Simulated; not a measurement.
# Zn_C in C (Fd-3m), charge −2

How does the lattice of C (Fd-3m) respond to Zn_C at charge −2, and which states lie at the filling edge? The model is a cell of 128 host atoms with 1 C taken out and 1 Zn put in.

Main program and level: unnamed code; plane-wave PAW DFT, PBEsol; relaxation and single points of a defect supercell at fixed charge in a uniform background.

## 1. Starting point

The cell holds 128 atoms: 127 C and 1 Zn. Cell: a = 10.052 Å, b = 10.052 Å, c = 10.052 Å, α = 60.0°, β = 60.0°, γ = 60.0°. It derives from C (space group Fd-3m). Nearest the centre at fractional (0.500, 0.500, 0.500): Zn85 at 0.00 Å, C86 at 1.54 Å, C54 at 1.54 Å, C78 at 1.54 Å, C84 at 1.54 Å, C53 at 2.51 Å, C55 at 2.51 Å, C83 at 2.51 Å. The cell carries charge −2.

Screening for the image-charge correction: ε∞ = 5.87, ε0 = 5.87, from a response run on this crystal (DFPT, PBEsol) at that run's own cell.

The cell's shortest repeat is 10.1 Å.

## 2. Geometry, PBEsol

Random displacements of about 0.05 Å break the site symmetry at the start, so that the relaxation can reach a distorted minimum if there is one. Forces are taken at one point at (¼, ¼, ¼). The cell holds 2 electrons more than the neutral one, with a uniform background that keeps it neutral on the whole.

qm2.relax/input.yaml

```yaml
crystal:
  lattice:
    - [0.0, 1.77688093, 1.77688093]
    - [1.77688093, 0.0, 1.77688093]
    - [1.77688093, 1.77688093, 0.0]
  atoms:
    - { symbol: C, position: [0.0, 0.0, 0.0] }
    - { symbol: C, position: [0.25, 0.25, 0.25] }
  supercell: [4, 4, 4]
  defects: [{ substitution: { at: 84, symbol: Zn } }]
total_charge: -2
basis:
  ecutwfc: 420
  xc_grid: 2
hamiltonian:
  xc: pbesol
  pseudopotentials: { kind: paw, paw: { folder: soft_1 }, xc_functional: pbe }
kpoints:
  mp_grid: { grid: [1, 1, 1], shift: [0.25, 0.25, 0.25] }
scf:
  occupations: { method: fixed }
  max_iter: 80
output:
  forces: true
  charged_corrections: { epsilon: 5.87, static_epsilon: 5.87 }
relax:
  f_tol: 0.02
  max_steps: 80
  random_displacement: { amplitude: 0.05, seed: 9095 }
checkpoint:
  write: "../qm2.relax.run"
  compress: false
  write_wavefunctions: true
  write_every: 100000
```

Command:

```sh
dft run input.yaml --threads 4 --pin off --max-ram 15073MiB --backend cpu --events-out ev --progress --plain --runs-dir out
```

Numbers of over 12 decimals in the logs are rounded to 6 here.

Output:

```text
[... repeated set-up lines and file paths are left out, and long positions are rounded to six places ...]
Engine: dft, aarch64-unknown-linux-gnu
Pseudopotentials: kind: paw
Pseudopotential: C, paw, valence charge 4, recommended cutoff 420 eV (normal), soft_1/C.paw
Pseudopotential: Zn, paw, valence charge 12, recommended cutoff 420 eV (normal), soft_1/Zn.paw
Functional definition: PBEsol
  exchange = pbesol_x
  correlation = pbesol_c
Crystal: 128 atoms, lattice volume = 718.100 Å³
Basis set: ecut = 420 eV, 14163 PW (Γ), exchange–correlation on 144×144×144 points (8 copies of the dense FFT grid, shifted against one another)
Bands: 389, of which v1, the nominal top of the filled ones, is band 261 counted from 1 (260 counted from 0)
Symmetry: 1 space group operations
k-points: 1
Non-local potential: C, projectors of the file, l = 0: 2, l = 1: 2, l = 2: 1
Non-local potential: Zn, projectors of the file, l = 0: 2, l = 1: 2, l = 2: 3, l = 3: 1
PAW form: soft (Blöchl's): semilocal exchange-correlation on the pseudo side does not see the compensation charge
PAW frozen core: C, regenerated for the run's functional, and the local potential with it (the file was generated under x = pbe(κ = 0.804, μ = 0.219515), c = pbe(β = 0.066725))
PAW frozen core: Zn, regenerated for the run's functional, and the local potential with it (the file was generated under x = pbe(κ = 0.804, μ = 0.219515), c = pbe(β = 0.066725))
PAW one-centre angular grid: C, 110 points (default); XC on 64 Gauss nodes
PAW one-centre angular grid: Zn, 590 points (default); XC on 64 Gauss nodes
Initial density: superposition of atomic densities (chi_scale 0.1, normalization cell, long waves kept (reshape's long-wave potential 0.38 eV rms))
Initial wavefunctions: pseudopotential atomic-orbital guess
Functional: x = pbesol(κ = 0.804, μ = 0.123457), c = pbesol(β = 0.046)
SCF iter   1: F=—  HF=-34594.815432 eV  |F-HF|=—  |Δ(HF+E_count)|=         —  Δρ=1.44e-1  dr2=1.29e2  ethr=3.10e-3  ⟨swp⟩=5.0  Hψ=1536  notcnv=0  defer=121
preconditioner: auto → Resta (q_TF=auto, 2.587 Å⁻¹)  ε∞=4.3  [insulator: Δε(μ)=4.737 eV  Ē_g=17.300 eV  n_scr=180 (ndim 8)  ℏωp=31.7 eV  f_vac=0.000  ε∞_Penn≈4.3]
SCF iter   2: F=—  HF=-34561.968714 eV  |F-HF|=—  |Δ(HF+E_count)|=    3.28e1  Δρ=7.70e-2  dr2=3.28e1  ethr=3.10e-3  ⟨swp⟩=3.0  Hψ=679  notcnv=0  defer=125
SCF iter   3: F=—  HF=-34551.148668 eV  |F-HF|=—  |Δ(HF+E_count)|=    1.08e1  Δρ=3.03e-2  dr2=4.14e0  ethr=3.10e-3  ⟨swp⟩=3.0  Hψ=674  notcnv=0  defer=123
SCF iter   4: F=—  HF=-34549.726943 eV  |F-HF|=—  |Δ(HF+E_count)|=    1.42e0  Δρ=1.36e-2  dr2=7.35e-1  ethr=7.94e-4  ⟨swp⟩=5.0  Hψ=818  notcnv=0  defer=121
SCF iter   5: F=—  HF=-34549.620987 eV  |F-HF|=—  |Δ(HF+E_count)|=   1.06e-1  Δρ=3.97e-3  dr2=5.71e-2  ethr=1.41e-4  ⟨swp⟩=3.0  Hψ=562  notcnv=0  defer=126
SCF iter   6: F=—  HF=-34549.634481 eV  |F-HF|=—  |Δ(HF+E_count)|=   1.35e-2  Δρ=7.71e-4  dr2=2.66e-3  ethr=1.09e-5  ⟨swp⟩=4.0  Hψ=567  notcnv=0  defer=126
SCF iter   7: F=—  HF=-34549.634898 eV  |F-HF|=—  |Δ(HF+E_count)|=   4.17e-4  Δρ=1.97e-4  dr2=1.06e-4  ethr=5.10e-7  ⟨swp⟩=3.0  Hψ=534  notcnv=0  defer=126
SCF iter   8: F=—  HF=-34549.634990 eV  |F-HF|=—  |Δ(HF+E_count)|=   9.17e-5  Δρ=7.07e-5  dr2=2.56e-5  ethr=2.03e-8  ⟨swp⟩=4.0  Hψ=683  notcnv=0  defer=126
SCF iter   9: F=-34549.634986 eV  HF=-34549.634988 eV  |F-HF|=1.97e-6  |Δ(HF+E_count)|=   2.01e-6  Δρ=1.76e-5  dr2=2.16e-6  ethr=1.92e-9  ⟨swp⟩=6.0  Hψ=1278  notcnv=0
SCF 1 converged in 9 iterations: F = -34549.634986 eV  dr2 = 2.16e-6
  greatest PAW one-centre occupation: 0.981 electrons in one spin orbital (limit 2), on the Zn atom at site 84 (counted from 0), in its partial waves of l = 2
relax step   1: F+E_penalty+E_count = -34549.63498560 eV  Δ(F+E_penalty+E_count) = +0.000e0 eV  max|allowed force component| = 1.191e1 eV/Å  Δτ_max = 0.0000 Å  (9 SCF iters, dr2 threshold 1.00e-5 eV, accepted)
[... the SCF cycles and remarks between the steps are left out from here to the last step ...]
relax step   2: F+E_penalty+E_count = -34560.57003326 eV  Δ(F+E_penalty+E_count) = -1.094e1 eV  max|allowed force component| = 5.089e0 eV/Å  Δτ_max = 0.1388 Å  (6 SCF iters, dr2 threshold 1.00e-4 eV, accepted)
relax step   3: F+E_penalty+E_count = -34563.61941568 eV  Δ(F+E_penalty+E_count) = -3.049e0 eV  max|allowed force component| = 5.243e-1 eV/Å  Δτ_max = 0.1401 Å  (6 SCF iters, dr2 threshold 1.00e-4 eV, accepted)
relax step   4: F+E_penalty+E_count = -34563.64998598 eV  Δ(F+E_penalty+E_count) = -3.057e-2 eV  max|allowed force component| = 1.860e-1 eV/Å  Δτ_max = 0.0179 Å  (5 SCF iters, dr2 threshold 1.72e-5 eV, accepted)
relax step   5: F+E_penalty+E_count = -34563.65545078 eV  Δ(F+E_penalty+E_count) = -5.465e-3 eV  max|allowed force component| = 2.572e-2 eV/Å  Δτ_max = 0.0071 Å  (4 SCF iters, dr2 threshold 2.16e-6 eV, accepted)
SCF iter   1: F=—  HF=-34563.656354 eV  |F-HF|=—  |Δ(HF+E_count)|=         —  Δρ=1.28e-4  dr2=8.53e-5  ethr=1.48e-7  ⟨swp⟩=5.0  Hψ=738  notcnv=0  defer=126
SCF iter   2: F=—  HF=-34563.655628 eV  |F-HF|=—  |Δ(HF+E_count)|=   7.27e-4  Δρ=6.05e-5  dr2=1.47e-5  ethr=1.63e-8  ⟨swp⟩=3.0  Hψ=473  notcnv=0  defer=119
SCF iter   3: F=—  HF=-34563.655624 eV  |F-HF|=—  |Δ(HF+E_count)|=   4.10e-6  Δρ=2.48e-5  dr2=2.32e-6  ethr=2.82e-9  ⟨swp⟩=3.0  Hψ=458  notcnv=0  defer=119
SCF iter   4: F=—  HF=-34563.655623 eV  |F-HF|=—  |Δ(HF+E_count)|=   8.07e-7  Δρ=7.74e-6  dr2=2.96e-7  ethr=4.45e-10  ⟨swp⟩=3.0  Hψ=487  notcnv=0  defer=119
SCF iter   5: F=-34563.655623 eV  HF=-34563.655623 eV  |F-HF|=1.14e-8  |Δ(HF+E_count)|=   8.72e-8  Δρ=1.93e-6  dr2=2.45e-8  ethr=1.92e-11  ⟨swp⟩=5.0  Hψ=1089  notcnv=0
SCF 6 converged in 5 iterations: F = -34563.655623 eV  dr2 = 2.45e-8
relax step   6: F+E_penalty+E_count = -34563.65562277 eV  Δ(F+E_penalty+E_count) = -1.720e-4 eV  max|allowed force component| = 5.545e-3 eV/Å  Δτ_max = 0.0011 Å  (5 SCF iters, accepted)
NSCF: frozen V_eff on 1 k-points
the band table was solved once a step of the walk had ended and its energy, with any forces and stress, was formed, with the checks that follow a solve (1829 applications of the Hamiltonian). They found nothing against the state; [...]
SCF converged after 5 iterations
Free energy (F): -34563.655623 eV
Harris-Foulkes:  -34563.655623 eV  (|F-HF|=1.14e-8)
Internal energy: -34563.655623 eV  (E = F + TS)
E sigma→0 (E₀):  -34563.655623 eV
Fermi energy:    15.562582 eV
--- Per-component energies (eV) ---
  E_band       = 2457.587540
  E_kinetic    = 11698.416384
  E_local      = -8888.882999  (includes V_loc(G=0)·N_el)
  E_nonlocal   = 3747.432779
  E_hartree    = 2446.293134
  E_xc         = -6144.623963
  E_vxc        = -7570.068203  (∫ρ·V_xc dr)
  E_paw        = -14070.137422  (= ΣΔE_a)
  E_vpaw       = -1421.900276  (= ΣTr[D̂ρ^β])
  E_aug_tail   = 0.002342  (compensation charges beyond the density's cutoff)
  E_ewald      = -23355.632994
  E_core_change = 3.477118  (= ΣΔE_core)
  E_smearing   = -0.000000  (= −TS)
  E_closure    = 0.000000  (closes the sum)
  E_deformation_potential = -43.930324  (in the stress; not in F)
  Σ components = -34563.655623   (vs F -34563.655623, Δ=0.00e0)
--- Forces (eV/Å), atoms counted from 1 ---
  atom   1  C      0.00019392     0.00028240    -0.00094374
  atom   2  C      0.00017216    -0.00081288     0.00074050
  [... 50 atoms left out ...]
  atom  53  C     -0.00239411     0.00365498     0.00318410
  atom  54  C      0.00514856    -0.00402111    -0.00469586
  atom  55  C      0.00380197     0.00320108    -0.00199201
  [... 5 atoms left out ...]
  atom  61  C      0.00174192     0.00132518     0.00312650
  [... 16 atoms left out ...]
  atom  78  C      0.00025432     0.00512658    -0.00092041
  atom  79  C      0.00007031     0.00192099    -0.00044448
  [... 4 atoms left out ...]
  atom  84  C     -0.00554466    -0.00508844     0.00514949
  atom  85  Zn    -0.00156656     0.00156951     0.00455770
  atom  86  C     -0.00187204    -0.00350264    -0.00460107
  atom  87  C      0.00042289     0.00179226     0.00446592
  [... 41 atoms left out ...]
  max |Σ_I F_I| component: 8.68e-5 eV/Å
--- Charged-cell corrections in eV (Makov–Payne, q = -2.000 e, ε = 5.870) ---
  F (periodic)     = -34563.655623  (uncorrected; the corrections below are reported, never added to it)
  E_corr1          = +1.582420  (monopole, q²α_M/2εL)
  F Makov-Payne    = -34562.073203  (F + E_corr1; no measured alignment; for a localised charge, not one spread in a band: unchecked)
  no potential alignment in this run, which stands beside a crystal: run the host's input off dft write-host-input, and read the two finished runs by dft place-levels (neither reads a slab, a wire or a sheet, whose cell leaves a vacuum)
--- Band table (eV) ---
  k-point 0: bands = ["-8.0248", "-7.1563", "-6.6099", "-6.6099", [... 381 left out ...] "24.5311", "24.5618", "24.6090", "24.6171"]
--- Relaxed structure (6 steps of the walk, 6 accepted, 0 SCFs on fresh bases) ---
  F+E_penalty+E_count = -34563.65562277 eV   max|allowed force component| = 5.545e-3 eV/Å
  atoms:
    - { symbol: C, position: [0.000235, -0.000632, -5.024860648499243e-5] }
    - { symbol: C, position: [0.062824, 0.061952, 0.062544] }
    [... 50 atoms left out ...]
    - { symbol: C, position: [0.244879, 0.501332, 0.501914] }
    - { symbol: C, position: [0.283018, 0.571864, 0.572443] }
    - { symbol: C, position: [0.244467, 0.501355, 0.751730] }
    [... 5 atoms left out ...]
    - { symbol: C, position: [0.244461, 0.751152, 0.501935] }
    [... 16 atoms left out ...]
    - { symbol: C, position: [0.572731, 0.282135, 0.572448] }
    - { symbol: C, position: [0.502217, 0.243596, 0.751742] }
    [... 4 atoms left out ...]
    - { symbol: C, position: [0.572719, 0.571853, 0.282767] }
    - { symbol: Zn, position: [0.500320, 0.499451, 0.500088] }
    - { symbol: C, position: [0.572758, 0.571888, 0.572467] }
    - { symbol: C, position: [0.502172, 0.501309, 0.751434] }
    [... 41 atoms left out ...]
```

Elapsed: 94 s, on 4 threads of Arm Neoverse V1, shared host; peak memory 1.9 GiB.

Step by step:

```csv
step,energy less that of the first step (eV),largest force component (eV/Å)
1,0.0000,11.9108
2,-10.9350,5.0892
3,-13.9844,0.5243
4,-14.0150,0.1860
5,-14.0205,0.0257
6,-14.0206,0.0055
```

The atoms that moved most (Å, from the sites as typed, ahead of the random displacement, the mean shift of all atoms taken out):

```
atom      dx      dy      dz  length
 C86   0.142   0.142   0.142   0.246
 C78  -0.141   0.142  -0.141   0.244
 C54   0.142  -0.141  -0.141   0.244
 C84  -0.141  -0.141   0.141   0.244
 C61   0.026  -0.027  -0.029   0.048
 C79  -0.029   0.026  -0.027   0.048
 C91  -0.029  -0.027   0.026   0.048
 C55   0.026  -0.029  -0.027   0.048
```

The largest force component ends at 0.0055 eV/Å, within the tolerance of 0.02 eV/Å. The energy fell by 14.02 eV, counted from the randomly displaced start.

Neighbours of Zn85 at the end:

```
atom  distance (Å)
 C86         1.783
 C54         1.783
 C78         1.784
 C84         1.784
 C87         2.545
C117         2.545
 C93         2.545
 C77         2.549
 C53         2.549
 C83         2.549
 C55         2.551
 C79         2.551
C109         2.551
 C61         2.551
C115         2.551
 C91         2.551
```

(Part 1 of 2 ends here.)

[Logs are printed without paths, hosts, clocks, repeated set-up lines and the standing remarks that a program may print on its own settings, such as how far it seeks lower states.]

[Hosts, paths, dates, database ids (printed as entryN), source tags and the programs' standing remarks are cut or masked in the printed files.]

[A defect's name tells the site on which it was built; relaxed atoms can leave that site.]

[For some hosts the program warned that the k-mesh of the response run may be too coarse for force constants and the static dielectric constant; such warnings are not shown here.]
